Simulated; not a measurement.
# GaN (F-43m): the host for defect calculations

Aim: the runs on the perfect crystal GaN (F-43m) that a defect calculation needs first.

Main program and level: unnamed code; plane-wave PAW DFT, r2SCAN; relaxation of the host's cell and atoms; PAW set soft_1, in the first sound run; inputs show where later runs differ.

## Step 1: Starting point

Symmetry: F-43m, No. 216, cubic system. Conventional cell: a = 4.500 Å, b = 4.500 Å, c = 4.500 Å, α = 90.00°, β = 90.00°, γ = 90.00°. Nearest to Ga lie 4 N at 1.95 Å. Nearest to N lie 4 Ga at 1.95 Å. Farther neighbours and most contacts between anions are not listed.

## Step 2: Host cell relaxation

Cell and atoms are relaxed together, until forces and stress fall under their thresholds.

cell/input.yaml

```yaml
crystal:
  lattice:
    - [0.0, 2.25, 2.25]
    - [2.25, 0.0, 2.25]
    - [2.25, 2.25, 0.0]
  atoms:
    - { symbol: Ga, position: [0.0, 0.0, 0.0] }
    - { symbol: "N", position: [0.25, 0.25, 0.25] }
basis:
  ecutwfc: 500
  xc_grid: 2
hamiltonian:
  xc: r2scan
  pseudopotentials: { kind: paw, paw: { folder: soft_1 } }
kpoints:
  mp_grid: { grid: [11, 11, 11] }
scf:
  occupations: { method: fixed }
  max_iter: 100
relax:
  f_tol: 0.005
  max_steps: 60
  cell: {}
output:
  forces: true
  stress: true
checkpoint:
  write: "../cell.run"
  compress: false
  write_wavefunctions: false
  write_every: 100000
```

Started as:

```sh
$ dft run input.yaml --threads 32 --pin off --max-ram 84787MiB --backend cuda --events-out ev --progress --plain --runs-dir out --max-vram 78GiB
```

Numbers of over 12 decimals in the logs are rounded to 6 here.

Output:

```text
[... repeated set-up lines and file paths are left out, and long positions are rounded to six places ...]
Engine: dft, aarch64-unknown-linux-gnu
Pseudopotentials: kind: paw
Pseudopotential: Ga, paw, valence charge 13, recommended cutoff 500 eV (meta_gga), soft_1/Ga.paw
Pseudopotential: N, paw, valence charge 5, recommended cutoff 500 eV (meta_gga), soft_1/N.paw
Functional definition: r2SCAN
  parameter k0 = 0.174
  parameter k1 = 0.065
  parameter a1 = 4.9479
  exchange = r2scan_x(k0 = k0, k1 = k1, a1 = a1)
  correlation = r2scan_c
[...]
Crystal: 2 atoms, lattice volume = 22.781 Å³
Basis set: ecut = 500 eV, 561 PW (Γ), exchange–correlation on 48×48×48 points (8 copies of the dense FFT grid, shifted against one another)
Bands: 13, of which v1, the nominal top of the filled ones, is band 9 counted from 1 (8 counted from 0)
Symmetry: 24 space group operations
Space group: F-43m (ITA 216), of the structure as read, at distance tolerance 2.8e-5 Å
k-points: 56 of 1331 (time reversal used)
Non-local potential: Ga, projectors of the file, l = 0: 2, l = 1: 2, l = 2: 3, l = 3: 1
Non-local potential: N, projectors of the file, l = 0: 2, l = 1: 2, l = 2: 1
PAW form: soft (Blöchl's): semilocal exchange-correlation on the pseudo side does not see the compensation charge
PAW frozen core: Ga, regenerated for the run's functional (the file was generated under x = pbe(κ = 0.804, μ = 0.219515), c = pbe(β = 0.066725))
PAW frozen core: N, regenerated for the run's functional (the file was generated under x = pbe(κ = 0.804, μ = 0.219515), c = pbe(β = 0.066725))
PAW one-centre angular grid: Ga, 590 points (default); XC on 160 Gauss nodes
PAW one-centre angular grid: N, 302 points (default); XC on 160 Gauss nodes
Initial density: superposition of atomic densities (chi_scale 0.1, normalization cell, long waves kept (reshape's long-wave potential 0.00 eV rms))
Initial wavefunctions: pseudopotential atomic-orbital guess
[...]
Functional: x = r2scan, c = r2scan; τ floored in thin density (d = 2e-4 eV/Å³)
SCF iter   1: F=—  HF=-4176.850838 eV  |Δ(HF+E_count)|=         —  Δρ=1.16e-1  dr2=2.45e0  dr2_τ=2.85e-1  Hψ=3283
preconditioner: auto → none  [insulator: Δε(μ)=2.736 eV  Ē_g=20.232 eV  n_scr=8 (ndim 8)  ℏωp=33.0 eV  f_vac=0.000  ε∞_Penn≈3.7]
SCF iter   2: F=—  HF=-4176.406544 eV  |Δ(HF+E_count)|=   4.44e-1  Δρ=5.47e-2  dr2=3.29e-1  dr2_τ=9.39e-2  Hψ=1903
[...]
SCF iter   8: F=-4176.376178 eV  HF=-4176.376178 eV  |Δ(HF+E_count)|=   2.96e-8  Δρ=2.91e-6  dr2=1.42e-9  dr2_τ=2.10e-11  Hψ=2371
SCF 1 converged in 8 iterations: F = -4176.376178 eV  dr2 = 1.42e-9
  greatest PAW one-centre occupation: 0.994 electrons in one spin orbital (limit 2), on the Ga atom at site 0 (counted from 0), in its partial waves of l = 2
relax step   1: F+E_penalty+E_count = -4176.37617796 eV  Δ(F+E_penalty+E_count) = +0.000e0 eV  max|allowed force component| = 1.503e-17 eV/Å  Δτ_max = 0.0000 Å  P = -0.240 GPa  Ω = 22.781 Å³  (8 SCF iters, dr2 threshold 1.00e-7 eV, accepted)
[... the SCF cycles and remarks between the steps are left out from here to the last step ...]
relax step   2: F+E_penalty+E_count = -4176.37620703 eV  Δ(F+E_penalty+E_count) = -2.906e-5 eV  max|allowed force component| = 2.718e-17 eV/Å  Δτ_max = 0.0000 Å  P = -0.091 GPa  Ω = 22.764 Å³  energy of the carried Pulay correction = +1.138e-5 eV  (2 SCF iters, dr2 threshold 1.44e-7 eV, accepted)
relax step   3: F+E_penalty+E_count = -4176.37621717 eV  Δ(F+E_penalty+E_count) = -1.014e-5 eV  max|allowed force component| = 3.527e-17 eV/Å  Δτ_max = 0.0000 Å  P = -0.004 GPa  Ω = 22.754 Å³  energy of the carried Pulay correction = +1.833e-5 eV  (3 SCF iters, dr2 threshold 2.07e-8 eV, accepted)
[...]
iter 1 solved again at ethr=1.13e-8 eV; its pass at ethr=3.10e-3 eV (dr2=2.03e-6 eV) is discarded
SCF iter   1: F=—  HF=-4176.376189 eV  |Δ(HF+E_count)|=         —  Δρ=1.07e-5  dr2=1.35e-8  dr2_τ=3.57e-9  Hψ=5459
[...]
SCF iter   2: F=—  HF=-4176.376189 eV  |Δ(HF+E_count)|=   8.30e-9  Δρ=6.33e-6  dr2=3.30e-9  dr2_τ=3.81e-10  Hψ=1232
SCF iter   3: F=—  HF=-4176.376189 eV  |Δ(HF+E_count)|=   3.88e-9  Δρ=1.80e-6  dr2=8.24e-10  dr2_τ=1.18e-10  Hψ=1236
SCF iter   4: F=-4176.376189 eV  HF=-4176.376189 eV  |Δ(HF+E_count)|=  2.18e-10  Δρ=2.21e-7  dr2=1.02e-11  dr2_τ=1.31e-12  Hψ=4271
SCF 4 converged in 4 iterations: F = -4176.376189 eV  dr2 = 1.02e-11
relax step   4: F+E_penalty+E_count = -4176.37618948 eV  Δ(F+E_penalty+E_count) = +2.769e-5 eV  max|allowed force component| = 1.850e-17 eV/Å  Δτ_max = 0.0000 Å  P = -0.004 GPa  Ω = 22.754 Å³  stress off target by 4.20e-3 GPa  SCF on the basis re-selected at this cell (its energy is not comparable with the rows above)  (4 SCF iters)
basis re-selected at this cell: Δ(F+E_penalty+E_count) = +2.769e-5 eV, ΔP = -0.000 GPa vs the last step (what re-selecting the basis moved, of the pressure what is left beyond the Pulay correction that the steps carried, after the strain that the cell walked [...]
SCF converged after 4 iterations
Free energy (F): -4176.376189 eV
Harris-Foulkes:  -4176.376189 eV  (|F-HF|=9.09e-12)
Internal energy: -4176.376189 eV  (E = F + TS)
E sigma→0 (E₀):  -4176.376189 eV
Fermi energy:    9.449697 eV
--- Per-component energies (eV) ---
  E_band       = -15.183438
  E_kinetic    = 240.485313
  E_local      = -1412.518153  (includes V_loc(G=0)·N_el)
  E_nonlocal   = -53.044822
  E_hartree    = 897.212119
  E_xc         = -115.858196
  E_vxc        = -140.032313  (∫ρ·V_xc dr)
  E_paw        = -2141.426737  (= ΣΔE_a)
  E_vpaw       = -452.136538  (= ΣTr[D̂ρ^β])
  E_aug_tail   = 0.000016  (compensation charges beyond the density's cutoff)
  E_vtau       = 7.638777  (kinetic-family band-sum trace: ∫τ·v_τ [+ j·A + Jᵃ·Aᵃ] dr)
  E_ewald      = -1590.543099
  E_core_change = -0.682630  (= ΣΔE_core)
  E_smearing   = -0.000000  (= −TS)
  E_closure    = -0.000000  (closes the sum)
  Σ components = -4176.376189   (vs F -4176.376189, Δ=0.00e0)
--- Forces (eV/Å), atoms counted from 1 ---
  atom   1  Ga    -0.00000000     0.00000000     0.00000000
  atom   2  N     -0.00000000     0.00000000     0.00000000
  max |Σ_I F_I| component: 1.48e-16 eV/Å
--- Stress (GPa, compression-positive) ---
       -0.004197      -0.000000       0.000000
        0.000000      -0.004197       0.000000
        0.000000       0.000000      -0.004197
  P = ⅓ Tr σ = -0.0042 GPa (-0.042 kbar)
--- Band table (eV; the first three rows and the last of 56) ---
  k-point 0: bands = ["-7.3322", "-4.4326", "-4.4326", "-4.4326", [... 5 left out ...] "11.6181", "20.5163", "20.5163", "20.5163"]
  k-point 1: bands = ["-7.2401", "-4.4206", "-4.4206", "-4.3993", [... 5 left out ...] "12.3576", "20.0885", "20.6613", "20.6613"]
  [... further k-points left out ...]
--- Relaxed structure (3 steps of the walk, 3 accepted, 1 SCFs on fresh bases) ---
  F+E_penalty+E_count = -4176.37618948 eV   max|allowed force component| = 1.850e-17 eV/Å   (the final SCF, on the basis selected at the relaxed cell)
  cell:  # Å, volume = 22.7538 Å³
    - [0, 2.249097, 2.249097]
    - [2.249097, 0, 2.249097]
    - [2.249097, 2.249097, 0]
  atoms:
    - { symbol: Ga, position: [0, 0, 0] }
    - { symbol: N, position: [0.25, 0.25, 0.25] }
```

It took 2.6 s on 1 × NVIDIA GB200 with 32 threads of Arm Neoverse V2, shared host; peak memory 0.98 GiB; 8 s of CPU time.

Little changed from the start: no atom moved by 0.005 Å and no cell edge by 0.1 %.

Numbers from this step:

* pressure: -0.004197 GPa

## Step 3: Dielectric tensors of the host

The response to a uniform electric field gives the electronic dielectric tensor.

This step: plane-wave PAW DFPT, PBEsol; dielectric tensors, Born charges and zone-centre modes of the host; PAW set soft_1.

eps/input.yaml

```yaml
crystal:
  lattice:
    - [0.0, 2.2490969496, 2.2490969496]
    - [2.2490969496, 0.0, 2.2490969496]
    - [2.2490969496, 2.2490969496, 0.0]
  atoms:
    - { symbol: Ga, position: [0.0, 0.0, 0.0] }
    - { symbol: "N", position: [0.25, 0.25, 0.25] }
basis:
  ecutwfc: 420
hamiltonian:
  xc: pbesol
  pseudopotentials: { kind: paw, paw: { folder: soft_1 }, xc_functional: pbe }
kpoints:
  mp_grid: { grid: [9, 9, 9] }
scf:
  occupations: { method: fixed }
  max_iter: 100
phonons:
  method: dfpt
  dielectric: true
  rigid_motions: translations
```

Output:

```text
[...]
device memory: the entry about to start is reckoned to put 1.5 GiB on a device that reports 132.6 GiB free (of which the cap on the GPU budget leaves the run 78.0 GiB)
GPU FFT provider: cuFFT
GPU libraries: cuBLAS 13.8.1, cuFFT 12.4.0, cuSOLVER 12.3.2
GPU matrix products: emulated (plane waves: as basis.precision tells), large ones in fixed point in workspaces of 1.00 GiB
Crystal: 2 atoms, lattice volume = 22.754 Å³
Basis set: ecut = 420 eV, 459 PW (Γ), exchange–correlation on 48×48×48 points (8 copies of the dense FFT grid, shifted against one another)
Bands: 13, of which v1, the nominal top of the filled ones, is band 9 counted from 1 (8 counted from 0)
Symmetry: 24 space group operations
k-points: 125 of 729 (irreducible under 4 space group operations, time reversal used)
[...]
GPU buffer pool allocated for 13824 grid points (all kernels)
GPU transforms: local potential and band sums: pruned to the plane-wave sphere, on 24×24×24
[...]
SCF iter   1: F=—  HF=-4123.408776 eV  |Δ(HF+E_count)|=         —  Δρ=1.04e-1  dr2=2.08e0  Hψ=7531
[...]
SCF iter   8: F=-4122.838173 eV  HF=-4122.838173 eV  |Δ(HF+E_count)|=   3.59e-9  Δρ=5.95e-7  dr2=5.68e-11  Hψ=10511
SCF 1 converged in 8 iterations: F = -4122.838173 eV  dr2 = 5.68e-11
[...]
the response reads at least the filled bands of the reference SCF and the lowest empty band at each k-point, and that SCF's band table does not vouch for those bands. The notice of the band table in this run's record says why
NSCF: frozen V_eff on 1 k-points
[...]
DFPT response loops at Γ: preconditioner auto → none (the input reference at scf.mixing.eps_inf says where Resta's filter doesn't serve); β = 0.50; Broyden in place of MSR1
── the response to a field inside a basis, on 10×10×10 k-points: an SCF that follows is theirs, and a resumed run solves both again ──
Bands: 10, of which v1, the nominal top of the filled ones, is band 9 counted from 1 (8 counted from 0)
k-points: 110 of 1000 (irreducible under 6 space group operations, time reversal used)
[...]
Eigensolver: Dense (110 Hₖ)
SCF iter   1: F=—  HF=-4122.839460 eV  |Δ(HF+E_count)|=         —  Δρ=3.97e-4  dr2=8.67e-6
[...]
SCF iter   4: F=-4122.839461 eV  HF=-4122.839461 eV  |Δ(HF+E_count)|=   9.26e-7  Δρ=1.64e-5  dr2=4.27e-8
SCF 1 converged in 4 iterations: F = -4122.839461 eV  dr2 = 4.27e-8
[...]
WARN: field response: ε∞ stands inside a basis, on 10×10×10 points; [...]
SCF converged after 8 iterations
Free energy (F): -4122.838173 eV
[...]
Internal energy: -4122.838173 eV  (E = F + TS)
E sigma→0 (E₀):  -4122.838173 eV
Fermi energy:    9.587062 eV
[...]
--- Band table (eV; the first three rows and the last of 125) ---
[...]
[... further k-points left out ...]
--- Phonons (Γ-DFPT): 2 representative perturbations + reference, on 125 of 729 k-points (Σ response iterations 11) ---
  k mesh reduced under 4 symmetry operations, with k and −k counted as one. Each operation leaves every solved perturbation unchanged. A smaller set is not considered because the run solves the response to a homogeneous field
  ASR residual: 2.547e-4 → 0.000e0 eV/Å²; symmetrization residual: 4.157e-8 eV/Å²
  ASR residual per site (eV/Å²): 2.55e-4 1.61e-4
  Γ frequencies (cm⁻¹): 0.00 0.00 0.00 536.12 536.12 536.12
  ε∞ (high-frequency dielectric tensor):
        6.002980     0.000000    -0.000000
        0.000000     6.002980     0.000000
       -0.000000     0.000000     6.002980
  ε⁰ (static dielectric tensor: ions relaxed, cell fixed):
       10.559927    -0.000000     0.000000
       -0.000000    10.559927     0.000000
        0.000000     0.000000    10.559927
  ε⁰ − ε∞ (ionic part):
        4.556946    -0.000000     0.000000
       -0.000000     4.556946     0.000000
        0.000000     0.000000     4.556946
  softest optical mode at Γ: 536.12 cm⁻¹; the repairs (sum rule, projections) moved no ω² at Γ by more than (1.77 cm⁻¹)²
  Born effective charges Z* (e; rows j = field, columns β = displacement):
    site 0:
         2.65786   -0.00000    0.00000
        -0.00000    2.65786    0.00000
         0.00000    0.00000    2.65786
    site 1:
        -2.65786    0.00000   -0.00000
         0.00000   -2.65786   -0.00000
        -0.00000   -0.00000   -2.65786
  Z* charge neutrality: 3.398e-5 e pre-enforcement
  solved inside a basis spanned on kpoints, on 10×10×10 k-points, its susceptibility summed on 14×14×14: ε∞ is read to err by 1.8e-2, Z* by 1.4e-2 e (field_mesh: kpoints solves on kpoints); Z* is corrected for what the basis lacks
  optical modes at Γ without the LO–TO term, one row a degenerate level:
      ω (cm⁻¹)  modes    IR ((D/Å)²/amu)
        536.12      3            41.9187
  optical modes at Γ + LO–TO along q̂ = [1.0000, 0.0000, 0.0000]:
      ω (cm⁻¹)  modes    IR ((D/Å)²/amu)
        536.12      2            27.9458
        711.06      1            13.9729
  optical modes at Γ + LO–TO along q̂ = [0.0000, 1.0000, 0.0000]:
      ω (cm⁻¹)  modes    IR ((D/Å)²/amu)
        536.12      2            27.9458
        711.06      1            13.9729
  optical modes at Γ + LO–TO along q̂ = [0.0000, 0.0000, 1.0000]:
      ω (cm⁻¹)  modes    IR ((D/Å)²/amu)
        536.12      2            27.9458
        711.06      1            13.9729
```

Wall time 7.7 s (1 × NVIDIA GB200 with 32 threads); peak memory 1.4 GiB; 75 s of CPU time.

Electronic dielectric tensor:

```
6.00 0.00 0.00
0.00 6.00 0.00
0.00 0.00 6.00
```

Static dielectric tensor:

```
10.56  0.00  0.00
 0.00 10.56  0.00
 0.00  0.00 10.56
```

The electronic dielectric tensor is isotropic, 6.00. The static dielectric tensor is isotropic, 10.56.

## Step 4: Host on a dense mesh

This step: plane-wave PAW DFT, r2SCAN; single point of the defect-free host, a test of the k-point sampling; PAW set soft_1.

dense/input.yaml

```yaml
crystal:
  lattice:
    - [0.0, 2.2490969496, 2.2490969496]
    - [2.2490969496, 0.0, 2.2490969496]
    - [2.2490969496, 2.2490969496, 0.0]
  atoms:
    - { symbol: Ga, position: [0.0, 0.0, 0.0] }
    - { symbol: "N", position: [0.25, 0.25, 0.25] }
basis:
  ecutwfc: 500
  xc_grid: 2
hamiltonian:
  xc: r2scan
  pseudopotentials: { kind: paw, paw: { folder: soft_1 } }
kpoints:
  mp_grid: { grid: [11, 11, 11] }
scf:
  occupations: { method: fermi_dirac, width: 0.01 }
  max_iter: 100
  lower_state_search: "off"
checkpoint:
  write: "../dense.run"
  compress: false
  write_wavefunctions: false
  write_every: 100000
```

Output:

```text
[...]
GPU FFT provider: cuFFT
GPU libraries: cuBLAS 13.8.1, cuFFT 12.4.0, cuSOLVER 12.3.2
[...]
Crystal: 2 atoms, lattice volume = 22.754 Å³
Basis set: ecut = 500 eV, 561 PW (Γ), exchange–correlation on 48×48×48 points (8 copies of the dense FFT grid, shifted against one another)
Bands: 13, of which v1, the nominal top of the filled ones, is band 9 counted from 1 (8 counted from 0)
Symmetry: 24 space group operations
[...]
k-points: 56 of 1331 (time reversal used)
[...]
GPU buffer pool allocated for 13824 grid points (all kernels)
[...]
SCF iter   1: F=-4175.490174 eV  HF=-4176.851803 eV  |Δ(HF+E_count)|=         —  Δρ=1.16e-1  dr2=2.46e0  dr2_τ=2.86e-1  Hψ=3915
[...]
SCF iter   8: F=-4176.376189 eV  HF=-4176.376189 eV  |Δ(HF+E_count)|=   3.16e-8  Δρ=2.79e-6  dr2=1.26e-9  dr2_τ=1.79e-11  Hψ=1502
SCF 1 converged in 8 iterations: F = -4176.376189 eV  dr2 = 1.26e-9
[...]
SCF converged after 8 iterations
Free energy (F): -4176.376189 eV
[...]
Internal energy: -4176.376189 eV  (E = F + TS)
E sigma→0 (E₀):  -4176.376189 eV
Fermi energy:    10.539345 eV
[...]
```

It took 1.1 s on 1 × NVIDIA GB200 with 32 threads; peak memory 1 GiB; 2.2 s of CPU time.

(Part 1 of 2 ends here.)

[Logs are printed without paths, hosts, clocks, repeated set-up lines and the standing remarks that a program may print on its own settings, such as how far it seeks lower states.]

[Hosts, paths, dates, database ids (printed as entryN), source tags and the programs' standing remarks are cut or masked in the printed files.]

[Runs of the host that timed out are not shown.]

[For some hosts the program warned that the k-mesh of the response run may be too coarse for force constants and the static dielectric constant; such warnings are not always shown.]
